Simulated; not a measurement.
## CrCuO2: parallel and opposed starts

Wanted: the moments of CrCuO2 and the energy of each order that was tried.

Main program and level: unnamed code; LDA with U = 4.55 eV on Cr d and U = 7.8 eV on Cu d; plane-wave spin-polarised DFT, collinear, default PAW files, self-consistent single point.

## (1) Set-up

Symmetry: R-3m, No. 166, trigonal system. Conventional cell: a = 2.973 Å, b = 2.973 Å, c = 17.100 Å, α = 90.00°, β = 90.00°, γ = 120.00°. Nearest to Cr lie 6 O at 1.99 Å. Cu has 2 O at 1.85 Å nearest. Nearest to O lie 1 Cu at 1.85 Å and 3 Cr at 1.99 Å. Farther neighbours and most contacts between anions are not listed.

## (2) Run 1 (ferro ++)

A self-consistent run from these starting moments shows which magnetic state they lead to.

All moments start parallel, the simplest order.

The input, input.yaml:

```yaml
crystal:
  lattice:
    - [1.4867, 0.8583466452, 5.7]
    - [-1.4867, 0.8583466452, 5.7]
    - [0.0, -1.7166932904, 5.7]
  atoms:
    - { symbol: Cr, position: [0.5, 0.5, 0.5], spin: 3.0 }
    - { symbol: Cu, position: [0.0, 0.0, 0.0], spin: 1.0 }
    - { symbol: O, position: [0.10792, 0.10792, 0.10792] }
    - { symbol: O, position: [0.89208, 0.89208, 0.89208] }
magnetization:
  spin_polarized: true
kpoints:
  mp_grid: { grid: [10, 10, 10] }
hamiltonian:
  xc: lda
  hubbard:
    sites:
      - { species: Cr, l: d, u_eff: 4.55 }
      - { species: Cu, l: d, u_eff: 7.8 }
scf:
  occupations: { method: fermi_dirac, width: 0.1 }
checkpoint:
  write: ground.run
  compress: false
  write_wavefunctions: false
  write_every: 100000
```

On the command line:

```
$ dft run input.yaml --threads 2 --pin off --max-ram 5120MiB --backend cpu --events-out ev --progress --plain --runs-dir out
```

Numbers of over 12 decimals in the logs are rounded to 6 here.

Log:

```text
basis.fft_grid_basis auto: the FFT boxes are laid along the combinations [[1, 0, -1], [0, 1, -1], [0, 0, 1]] of the cell's own vectors, 2.973, 2.973 and 5.953 Å long. The dense box has 20×20×40 points. Along the cell's own vectors, as sized, it would have 40×40×40, 4.00 times as many. Of the 12 symmetry operations that the crystal satisfies within crystal.symmetry.tolerance (time reversal apart; of a slab, those that [...]
Cr: projections on atomic orbitals take those of the free atom [Ne] 3s2 3p6 3d5 4s1, of charge +0.00 (hamiltonian.pseudopotentials.projection_atoms); the dataset's partial waves leave at most 7.0e-7 of an orbital's norm unspanned inside its sphere
Cu: projections on atomic orbitals take those of the free atom [Ne] 3s2 3p6 3d10 4s1, of charge +0.00 (hamiltonian.pseudopotentials.projection_atoms); the dataset's partial waves leave at most 2.0e-6 of an orbital's norm unspanned inside its sphere
O: projections on atomic orbitals take those of the free atom [He] 2s2 2p4, of charge +0.00 (hamiltonian.pseudopotentials.projection_atoms); the dataset's partial waves leave at most 1.9e-8 of an orbital's norm unspanned inside its sphere
Engine: dft, aarch64-unknown-linux-gnu
Pseudopotentials: kind: paw
Pseudopotential: Cr, paw, valence charge 14, recommended cutoff 420 eV (normal), Cr.paw
Pseudopotential: Cu, paw, valence charge 19, recommended cutoff 420 eV (normal), Cu.paw
Pseudopotential: O, paw, valence charge 6, recommended cutoff 420 eV (normal), O.paw
Functional definition: SPW92
  exchange = slater_x
  correlation = pw_c
Crystal: 4 atoms, lattice volume = 43.643 Å³
Basis set: ecut = 420 eV, 817 PW (Γ), FFT grids on a1−a3, a2−a3, a3
Bands: 30, of which v1, the nominal top of the filled ones, is band 23 counted from 1 (22 counted from 0)
Symmetry: 12 space group operations
Space group: R-3m (ITA 166), of the structure as read, at distance tolerance 3.5e-5 Å
Magnetic group: BNS 166.97 (UNI 1327), of the structure as read, at distance tolerance 3.5e-5 Å
k-points: 116 of 1000
Non-local potential: Cr, projectors of the file, l = 0: 3, l = 1: 2, l = 2: 3, l = 3: 1
Non-local potential: Cu, projectors of the file, l = 0: 3, l = 1: 2, l = 2: 3, l = 3: 1
Non-local potential: O, projectors of the file, l = 0: 2, l = 1: 2, l = 2: 1
PAW form: soft (Blöchl's): semilocal exchange-correlation on the pseudo side does not see the compensation charge
PAW frozen core: Cr, regenerated for the run's functional, and the local potential with it (the file was generated under x = pbe(κ = 0.804, μ = 0.219515), c = pbe(β = 0.066725))
PAW frozen core: Cu, regenerated for the run's functional, and the local potential with it (the file was generated under x = pbe(κ = 0.804, μ = 0.219515), c = pbe(β = 0.066725))
PAW frozen core: O, regenerated for the run's functional, and the local potential with it (the file was generated under x = pbe(κ = 0.804, μ = 0.219515), c = pbe(β = 0.066725))
PAW one-centre angular grid: Cr, 590 points (default); XC on 64 Gauss nodes
PAW one-centre angular grid: Cu, 590 points (default); XC on 64 Gauss nodes
PAW one-centre angular grid: O, 110 points (default); XC on 64 Gauss nodes
Initial density: superposition of atomic densities (chi_scale 0.1, normalization cell, long waves kept (reshape's long-wave potential 0.32 eV rms))
Starting moments: Σ|m| = 4 μB on 2 of 4 sites
Initial wavefunctions: pseudopotential atomic-orbital guess
Functional: x = slater, c = lda
SCF iter   1: F=—  HF=-10984.614720 eV  |F-HF|=—  |Δ(HF+E_count)|=         —  Δρ=9.36e-2 (↑6.80e-2 ↓9.36e-2)  dr2=1.91e0  dr2_m=2.22e0  M=3.000 μB ∫|m|=3.468 μB  β_m=0.30  ethr=3.10e-3  ⟨swp⟩=4.6  Hψ=23174  notcnv=0
preconditioner: auto → Kerker (q_TF=auto, 2.742 Å⁻¹)  [metal: Δε(μ)=0.105 eV  Ē_g=12.819 eV  σ=0.100 eV  W_gap=0.25  n_scr=16 (ndim 8)  ℏωp=30.3 eV  f_vac=0.000  D(μ)=0.17/eV (n_scr^D=0)]
spin=Collinear: Kerker preconditioning applied to the charge; magnetization (m = ρ↑ − ρ↓) channel mixes plain (no charge-response kernel on spin).
SCF iter   2: F=—  HF=-10985.303731 eV  |F-HF|=—  |Δ(HF+E_count)|=   6.89e-1  Δρ=5.77e-2 (↑5.76e-2 ↓5.77e-2)  dr2=8.35e-1  dr2_m=1.15e0  M=3.000 μB ∫|m|=3.430 μB  β_m=0.30  ethr=3.10e-3  ⟨swp⟩=2.1  Hψ=11371  notcnv=0  defer=217
preconditioner: auto → none  [insulator: Δε(μ)=0.911 eV  Ē_g=12.668 eV  σ=0.100 eV  W_gap=0.96  n_scr=16 (ndim 8)  ℏωp=30.3 eV  f_vac=0.000  D(μ)=0.01/eV (n_scr^D=0)  ε∞_Penn≈6.7]
SCF iter   3: F=—  HF=-10985.654992 eV  |F-HF|=—  |Δ(HF+E_count)|=   3.51e-1  Δρ=4.26e-2 (↑4.26e-2 ↓3.81e-2)  dr2=9.92e-2  dr2_m=6.05e-1  M=3.000 μB ∫|m|=3.458 μB  β_m=0.30  ethr=1.86e-3  ⟨swp⟩=2.4  Hψ=10463  notcnv=0  defer=218
SCF iter   4: F=—  HF=-10985.875525 eV  |F-HF|=—  |Δ(HF+E_count)|=   2.21e-1  Δρ=3.06e-2 (↑3.06e-2 ↓2.70e-2)  dr2=5.47e-2  dr2_m=3.16e-1  M=3.000 μB ∫|m|=3.387 μB  β_m=0.30  ethr=2.20e-4  ⟨swp⟩=2.9  Hψ=14720  notcnv=0  defer=245
SCF iter   5: F=—  HF=-10986.007801 eV  |F-HF|=—  |Δ(HF+E_count)|=   1.32e-1  Δρ=2.24e-2 (↑2.24e-2 ↓1.87e-2)  dr2=5.51e-3  dr2_m=1.67e-1  M=3.000 μB ∫|m|=3.363 μB  β_m=0.30  ethr=1.21e-4  ⟨swp⟩=2.0  Hψ=10610  notcnv=0  defer=245
SCF iter   6: F=—  HF=-10986.081549 eV  |F-HF|=—  |Δ(HF+E_count)|=   7.37e-2  Δρ=1.64e-2 (↑1.64e-2 ↓1.36e-2)  dr2=2.88e-3  dr2_m=8.96e-2  M=3.000 μB ∫|m|=3.339 μB  β_m=0.30  ethr=1.22e-5  ⟨swp⟩=2.0  Hψ=10356  notcnv=0  defer=245
SCF iter   7: F=—  HF=-10986.119971 eV  |F-HF|=—  |Δ(HF+E_count)|=   3.84e-2  Δρ=1.12e-2 (↑1.12e-2 ↓1.08e-2)  dr2=1.38e-4  dr2_m=4.83e-2  M=3.000 μB ∫|m|=3.323 μB  β_m=0.30  ethr=6.39e-6  ⟨swp⟩=2.0  Hψ=11678  notcnv=0  defer=245
Mixer restart at iter 7: flushing history
spin-set hold released at iteration 7 (site moments contracting): the magnetisation degrees of freedom join the quasi-Newton model from the next iteration; the mixer history was flushed
SCF iter   8: F=—  HF=-10986.140485 eV  |F-HF|=—  |Δ(HF+E_count)|=   2.05e-2  Δρ=8.47e-3 (↑8.47e-3 ↓7.93e-3)  dr2=1.02e-3  dr2_m=2.67e-2  M=3.000 μB ∫|m|=3.306 μB  β_m=0.65  ethr=3.07e-7  ⟨swp⟩=2.0  Hψ=11724  notcnv=0  defer=245
SCF iter   9: F=—  HF=-10986.178603 eV  |F-HF|=—  |Δ(HF+E_count)|=   3.81e-2  Δρ=6.05e-3 (↑6.05e-3 ↓5.58e-3)  dr2=5.95e-2  dr2_m=4.47e-4  M=3.000 μB ∫|m|=3.274 μB  β_m=0.45  ethr=3.07e-7  ⟨swp⟩=3.3  Hψ=17468  notcnv=0  defer=244
SCF iter  10: F=—  HF=-10986.166953 eV  |F-HF|=—  |Δ(HF+E_count)|=   1.17e-2  Δρ=1.68e-3 (↑1.68e-3 ↓9.51e-4)  dr2=3.95e-4  dr2_m=6.59e-4  M=3.000 μB ∫|m|=3.259 μB  β_m=0.73  ethr=3.07e-7  ⟨swp⟩=3.1  Hψ=17748  notcnv=0  defer=247
SCF iter  11: F=—  HF=-10986.167609 eV  |F-HF|=—  |Δ(HF+E_count)|=   6.56e-4  Δρ=1.20e-3 (↑1.20e-3 ↓9.08e-4)  dr2=9.44e-4  dr2_m=9.54e-5  M=3.000 μB ∫|m|=3.248 μB  β_m=0.59  ethr=3.07e-7  ⟨swp⟩=2.0  Hψ=11996  notcnv=0  defer=247
SCF iter  12: F=—  HF=-10986.167433 eV  |F-HF|=—  |Δ(HF+E_count)|=   1.76e-4  Δρ=4.88e-4 (↑4.72e-4 ↓4.88e-4)  dr2=1.81e-4  dr2_m=3.03e-5  M=3.000 μB ∫|m|=3.245 μB  β_m=0.50  ethr=3.07e-7  ⟨swp⟩=2.2  Hψ=12035  notcnv=0  defer=247
SCF iter  13: F=—  HF=-10986.167407 eV  |F-HF|=—  |Δ(HF+E_count)|=   2.62e-5  Δρ=1.51e-4 (↑1.51e-4 ↓1.19e-4)  dr2=1.03e-5  dr2_m=3.16e-6  M=3.000 μB ∫|m|=3.243 μB  β_m=0.51  ethr=3.07e-7  ⟨swp⟩=2.0  Hψ=9145  notcnv=0  defer=247
SCF iter  14: F=—  HF=-10986.167406 eV  |F-HF|=—  |Δ(HF+E_count)|=   1.18e-6  Δρ=4.25e-5 (↑3.47e-5 ↓4.25e-5)  dr2=5.05e-7  dr2_m=4.81e-7  M=3.000 μB ∫|m|=3.242 μB  β_m=0.61  ethr=2.29e-8  ⟨swp⟩=2.0  Hψ=10091  notcnv=0  defer=247
iter 15 did not close the SCF: its close was put off for a magnetic moment that had not settled (scf_convergence_deferred on its scf_iter line)
SCF iter  15: F=-10986.167406 eV  HF=-10986.167406 eV  |F-HF|=4.43e-9  |Δ(HF+E_count)|=   2.95e-7  Δρ=1.08e-5 (↑1.08e-5 ↓6.50e-6)  dr2=2.65e-8  dr2_m=2.58e-8  M=3.000 μB ∫|m|=3.241 μB  β_m=0.80  ethr=2.22e-10  ⟨swp⟩=1.2  Hψ=17798  notcnv=0
SCF iter  16: F=-10986.167406 eV  HF=-10986.167406 eV  |F-HF|=1.34e-9  |Δ(HF+E_count)|=   3.09e-8  Δρ=1.57e-6 (↑1.57e-6 ↓1.49e-6)  dr2=2.51e-9  dr2_m=5.38e-10  M=3.000 μB ∫|m|=3.241 μB  ethr=5.90e-11  ⟨swp⟩=1.0  Hψ=18237  notcnv=0
SCF 1 converged in 16 iterations: F = -10986.167406 eV  dr2 = 2.51e-9
  greatest PAW one-centre occupation: 1.000 electrons in one spin orbital (limit 2), on the Cr atom at site 0 (counted from 0), in its partial waves of l = 0
SCF converged after 16 iterations
Magnetization: 3.0000 μB (24.0000 up, 21.0000 down)
Absolute magnetization: 3.2416 μB (∫|ρ↑−ρ↓|, with the PAW one-centre terms)
Spin contamination: 0.0404 ħ² per cell (⟨S²⟩ above its minimum at these occupations)
Per-site moments (μB) at R_I (Å): [(2.501383, 0.820470), (-0.00257542, 0.761241), (-0.048808, 0.761241), (-0.048808, 0.761241)]
Free energy (F): -10986.167406 eV
Harris-Foulkes:  -10986.167406 eV  (|F-HF|=1.34e-9)
Internal energy: -10986.167405 eV  (E = F + TS)
E sigma→0 (E₀):  -10986.167405 eV
Entropy (-TS):   -0.000001 eV (-0.000 meV/atom)
Fermi energy:    11.296838 eV
--- Per-component energies (eV) ---
  E_band       = -709.246580
  E_kinetic    = 989.524292
  E_local      = -6925.696412  (includes V_loc(G=0)·N_el)
  E_nonlocal   = 591.520255
  E_hartree    = 2967.274904
  E_xc         = -368.933117
  E_vxc        = -474.937214  (∫ρ·V_xc dr)
  E_hubbard    = 3.126376  (on-site DFT+U / exact-exchange correction)
  E_vhub       = -41.818112  (the Hubbard potential's part of the band-sum identity)
  E_paw        = -3038.587405  (= ΣΔE_a)
  E_vpaw       = -782.395392  (= ΣTr[D̂ρ^β])
  E_aug_tail   = 0.005556  (compensation charges beyond the density's cutoff)
  E_ewald      = -5205.410481
  E_core_change = 1.008628  (= ΣΔE_core)
  E_smearing   = -0.000001  (= −TS)
  E_closure    = -0.000000  (closes the sum)
  Σ components = -10986.167406   (vs F -10986.167406, Δ=0.00e0)
Occupation matrices written to <dir>
```

The job ended after 14 s (2 threads of Arm Neoverse V1, shared host; peak memory 0.54 GiB).

Site moment by atom:

```tsv
atom	site moment (μB)
Cr1	2.50
Cu2	0.00
O3	-0.05
O4	-0.05
```

The run ends ferromagnetic, with moments up to 2.50 μB; some typed moments fell under 0.15 μB.

## (3) Run 2 (antiferro q=(0,1/2,1/2) +−−+)

Wavevectors q are in fractions of the reciprocal vectors of the first cell as typed.

Now an order with opposed moments, at the same cutoff and smearing.

The shells start from the occupation matrices of the lowest run so far, in the hope that the orders share one orbital state.

The cell is doubled to 8 atoms to hold this order.

The input, input.yaml:

```yaml
crystal:
  lattice:
    - [1.4867, 0.8583466452, 5.7]
    - [-2.9734, 1.7166932904, 11.4]
    - [-1.4867, -0.8583466452, 11.4]
  atoms:
    - { symbol: Cr, position: [0.5, 0.0, 0.5], spin: 3.0 }
    - { symbol: Cr, position: [0.5, 0.5, 0.5], spin: -3.0 }
    - { symbol: Cu, position: [0.0, 0.0, 0.0], spin: -1.0 }
    - { symbol: Cu, position: [0.0, 0.5, 0.0], spin: 1.0 }
    - { symbol: O, position: [0.10792, 0.0, 0.10792] }
    - { symbol: O, position: [0.10792, 0.5, 0.10792] }
    - { symbol: O, position: [0.89208, 0.0, 0.89208] }
    - { symbol: O, position: [0.89208, 0.5, 0.89208] }
magnetization:
  spin_polarized: true
kpoints:
  mp_grid: { grid: [10, 5, 10] }
hamiltonian:
  xc: lda
  hubbard:
    occupation_matrices:
      a0_more:
        matrix:
          - [0.9892, 0.0, 0.0, 0.0, 0.0]
          - [0.0, 0.586, 0.0, 0.0, -0.309]
          - [0.0, 0.0, 0.586, -0.309, 0.0]
          - [0.0, 0.0, -0.309, 0.75, 0.0]
          - [0.0, -0.309, 0.0, 0.0, 0.75]
      a0_less:
        matrix:
          - [0.0662, 0.0, 0.0, 0.0, 0.0]
          - [0.0, 0.1662, 0.0, 0.0, 0.0711]
          - [0.0, 0.0, 0.1662, 0.0711, 0.0]
          - [0.0, 0.0, 0.0711, 0.1398, 0.0]
          - [0.0, 0.0711, 0.0, 0.0, 0.1398]
      a1_more:
        matrix:
          - [0.9133, 0.0, 0.0, 0.0, 0.0]
          - [0.0, 0.9967, 0.0, 0.0, 0.0]
          - [0.0, 0.0, 0.9967, 0.0, 0.0]
          - [0.0, 0.0, 0.0, 0.9965, 0.0]
          - [0.0, 0.0, 0.0, 0.0, 0.9965]
      a1_less:
        matrix:
          - [0.9126, 0.0, 0.0, 0.0, 0.0]
          - [0.0, 0.9946, 0.0, 0.0, 0.0003]
          - [0.0, 0.0, 0.9946, 0.0003, 0.0]
          - [0.0, 0.0, 0.0003, 0.9965, 0.0]
          - [0.0, 0.0003, 0.0, 0.0, 0.9965]
    sites:
      - { site: 0, l: d, u_eff: 4.55, starting_ns: [{ spin: up, occupation_matrix: a0_more }, { spin: down, occupation_matrix: a0_less }] }
      - { site: 1, l: d, u_eff: 4.55, starting_ns: [{ spin: up, occupation_matrix: a0_less }, { spin: down, occupation_matrix: a0_more }] }
      - { site: 2, l: d, u_eff: 7.8, starting_ns: [{ spin: up, occupation_matrix: a1_less }, { spin: down, occupation_matrix: a1_more }] }
      - { site: 3, l: d, u_eff: 7.8, starting_ns: [{ spin: up, occupation_matrix: a1_more }, { spin: down, occupation_matrix: a1_less }] }
scf:
  occupations: { method: fermi_dirac, width: 0.1 }
  lower_state_search: "off"
checkpoint:
  write: ground.run
  compress: false
  write_wavefunctions: false
  write_every: 100000
```

Log:

```text
[...]
Crystal: 8 atoms, lattice volume = 87.286 Å³
Basis set: ecut = 420 eV, 1667 PW (Γ), FFT grids on a1, a2−a3, −2a1+a3
Bands: 59, of which v1, the nominal top of the filled ones, is band 45 counted from 1 (44 counted from 0)
Symmetry: 4 space group operations
[...]
k-points: 156 of 500
[...]
Starting moments: Σ|m| = 8 μB on 4 of 8 sites
Starting magnetic order: antiferromagnet; a translation exchanges its spin sublattices: spin-degenerate at every k-point
[...]
SCF iter   1: F=—  HF=-21972.088463 eV  |F-HF|=—  |Δ(HF+E_count)|=         —  Δρ=8.59e-2 (↑8.59e-2 ↓8.59e-2)  dr2=5.79e0  dr2_m=4.66e0  M=0.000 μB ∫|m|=6.258 μB  β_m=0.30  ethr=3.10e-3  ⟨swp⟩=5.0  Hψ=28264  notcnv=0  defer=249
[...]
spin=Collinear: Resta preconditioning applied to the charge; magnetization (m = ρ↑ − ρ↓) channel mixes plain (no charge-response kernel on spin).
SCF iter   2: F=—  HF=-21971.907517 eV  |F-HF|=—  |Δ(HF+E_count)|=   1.81e-1  Δρ=5.80e-2 (↑5.80e-2 ↓5.80e-2)  dr2=1.46e0  dr2_m=2.31e0  M=0.000 μB ∫|m|=6.359 μB  β_m=0.30  ethr=3.10e-3  ⟨swp⟩=2.0  Hψ=15450  notcnv=0  defer=600
[...]
SCF iter  15: F=-21972.308029 eV  HF=-21972.308029 eV  |F-HF|=1.18e-9  |Δ(HF+E_count)|=   4.82e-8  Δρ=3.55e-6 (↑3.55e-6 ↓3.55e-6)  dr2=2.22e-8  dr2_m=1.32e-9  M=0.000 μB ∫|m|=6.348 μB  ethr=1.11e-10  ⟨swp⟩=3.0  Hψ=18947  notcnv=0
SCF 1 converged in 15 iterations: F = -21972.308029 eV  dr2 = 2.22e-8
[...]
SCF converged after 15 iterations
Magnetization: 0.0000 μB (45.0000 up, 45.0000 down)
Absolute magnetization: 6.3654 μB (∫|ρ↑−ρ↓|, with the PAW one-centre terms)
[...]
Per-site moments (μB) at R_I (Å): [(2.471474, 0.820470), (-2.471474, 0.820470), (0.00660797, 0.761241), (-0.00660797, 0.761241), (0.016345, 0.761241), (-0.016345, 0.761241), (0.016345, 0.761241), (-0.016345, 0.761241)]
Free energy (F): -21972.308029 eV
[...]
Internal energy: -21972.308028 eV  (E = F + TS)
E sigma→0 (E₀):  -21972.308029 eV
Entropy (-TS):   -0.000001 eV (-0.000 meV/atom)
Fermi energy:    11.337060 eV
[...]
--- Specified on-site occupations, and those of the state reported ---
  electrons in the specified blocks: 28.2678 specified, 28.2639 found
  site 1 (l=d) ↓: largest change of an orbital's occupation 0.0193; electrons 3.6612 specified, 3.6432 found; spectral distance 0.0141
  site 0 (l=d) ↑: largest change of an orbital's occupation 0.0193; electrons 3.6612 specified, 3.6432 found; spectral distance 0.0141
[...]
Occupation matrices written to <dir>
```

Wall time 39 s (2 threads); peak memory 1.3 GiB; 75 s of CPU time.

Site moment by atom:

```tsv
atom	site moment (μB)
Cr1	2.47
Cr2	-2.47
Cu3	0.01
Cu4	-0.01
O5	0.02
O6	-0.02
O7	0.02
O8	-0.02
```

The run ends antiferromagnetic, with moments up to 2.47 μB; some typed moments fell under 0.15 μB, 3.35 meV an atom above the first run in free energy.

## (4) Order 3, typed as antiferro q=(1/2,1/2,1/2) +−+−

A self-consistent run from these starting moments shows which magnetic state they lead to.

To compare like with like, the orbital state of the lowest run so far is carried over.

The cell is doubled to 8 atoms to hold this order.

This run holds the same structure in another cell (a 5.953 → 11.906 Å, b 11.906 → 11.529 Å, α 14.5 → 14.8°, β 25.3 → 14.5°, γ 28.9 → 14.5°).

The input, input.yaml:

```yaml
crystal:
  lattice:
    - [2.9734, 1.7166932904, 11.4]
    - [0.0, 1.7166932904, 11.4]
    - [1.4867, -0.8583466452, 11.4]
  atoms:
    - { symbol: Cr, position: [0.75, 0.5, 0.5], spin: 3.0 }
    - { symbol: Cr, position: [0.25, 0.5, 0.5], spin: -3.0 }
    - { symbol: Cu, position: [0.0, 0.0, 0.0], spin: 1.0 }
    - { symbol: Cu, position: [0.5, 0.0, 0.0], spin: -1.0 }
    - { symbol: O, position: [0.94604, 0.10792, 0.10792] }
    - { symbol: O, position: [0.44604, 0.10792, 0.10792] }
    - { symbol: O, position: [0.55396, 0.89208, 0.89208] }
    - { symbol: O, position: [0.05396, 0.89208, 0.89208] }
magnetization:
  spin_polarized: true
kpoints:
  mp_grid: { grid: [5, 10, 10] }
hamiltonian:
  xc: lda
  hubbard:
    occupation_matrices:
      a0_more:
        matrix:
          - [0.9892, 0.0, 0.0, 0.0, 0.0]
          - [0.0, 0.586, 0.0, 0.0, -0.309]
          - [0.0, 0.0, 0.586, -0.309, 0.0]
          - [0.0, 0.0, -0.309, 0.75, 0.0]
          - [0.0, -0.309, 0.0, 0.0, 0.75]
      a0_less:
        matrix:
          - [0.0662, 0.0, 0.0, 0.0, 0.0]
          - [0.0, 0.1662, 0.0, 0.0, 0.0711]
          - [0.0, 0.0, 0.1662, 0.0711, 0.0]
          - [0.0, 0.0, 0.0711, 0.1398, 0.0]
          - [0.0, 0.0711, 0.0, 0.0, 0.1398]
      a1_more:
        matrix:
          - [0.9133, 0.0, 0.0, 0.0, 0.0]
          - [0.0, 0.9967, 0.0, 0.0, 0.0]
          - [0.0, 0.0, 0.9967, 0.0, 0.0]
          - [0.0, 0.0, 0.0, 0.9965, 0.0]
          - [0.0, 0.0, 0.0, 0.0, 0.9965]
      a1_less:
        matrix:
          - [0.9126, 0.0, 0.0, 0.0, 0.0]
          - [0.0, 0.9946, 0.0, 0.0, 0.0003]
          - [0.0, 0.0, 0.9946, 0.0003, 0.0]
          - [0.0, 0.0, 0.0003, 0.9965, 0.0]
          - [0.0, 0.0003, 0.0, 0.0, 0.9965]
    sites:
      - { site: 0, l: d, u_eff: 4.55, starting_ns: [{ spin: up, occupation_matrix: a0_more }, { spin: down, occupation_matrix: a0_less }] }
      - { site: 1, l: d, u_eff: 4.55, starting_ns: [{ spin: up, occupation_matrix: a0_less }, { spin: down, occupation_matrix: a0_more }] }
      - { site: 2, l: d, u_eff: 7.8, starting_ns: [{ spin: up, occupation_matrix: a1_more }, { spin: down, occupation_matrix: a1_less }] }
      - { site: 3, l: d, u_eff: 7.8, starting_ns: [{ spin: up, occupation_matrix: a1_less }, { spin: down, occupation_matrix: a1_more }] }
scf:
  occupations: { method: fermi_dirac, width: 0.1 }
  lower_state_search: "off"
checkpoint:
  write: ground.run
  compress: false
  write_wavefunctions: false
  write_every: 100000
```

Log:

```text
[...]
Crystal: 8 atoms, lattice volume = 87.286 Å³
Basis set: ecut = 420 eV, 1671 PW (Γ), FFT grids on a1−a3, a2−a3, a3
Bands: 59, of which v1, the nominal top of the filled ones, is band 45 counted from 1 (44 counted from 0)
Symmetry: 6 space group operations
[...]
k-points: 58 of 500 (time reversal used)
[...]
Free energy (F): -21972.335890 eV
[...]
Internal energy: -21972.335888 eV  (E = F + TS)
E sigma→0 (E₀):  -21972.335889 eV
Entropy (-TS):   -0.000001 eV (-0.000 meV/atom)
Fermi energy:    11.324135 eV
[...]
--- Specified on-site occupations, and those of the state reported ---
  electrons in the specified blocks: 28.2678 specified, 28.2673 found
[...]
Occupation matrices written to <dir>
[key lines of the parts left out:]
SCF converged after 14 iterations
Magnetization: 0.0000 μB (45.0000 up, 45.0000 down)
```

Wall time 25 s (2 threads); peak memory 0.68 GiB.

Site moment by atom:

```tsv
atom	site moment (μB)
Cr1	2.50
Cr2	-2.50
Cu3	0.00
Cu4	0.00
O5	0.05
O6	-0.05
O7	0.05
O8	-0.05
```

The run ends antiferromagnetic, with moments up to 2.50 μB; some typed moments fell under 0.15 μB, 0.135 meV an atom below the first run in free energy.

(Continued in part 2 of 2.)

[Logs and program files are shortened in this print: banners, set-up blocks, solver, clock and traceback lines can be left out without a mark of their own.]

[Logs are printed without paths, hosts, clocks, repeated set-up lines and the standing remarks that a program may print on its own settings, such as how far it seeks lower states.]

[Hosts, paths, dates, database ids (printed as entryN), source tags and the programs' standing remarks are cut or masked in the printed files.]

[Where a cell is said to come from a database of computed structures, the database is the Materials Project.]
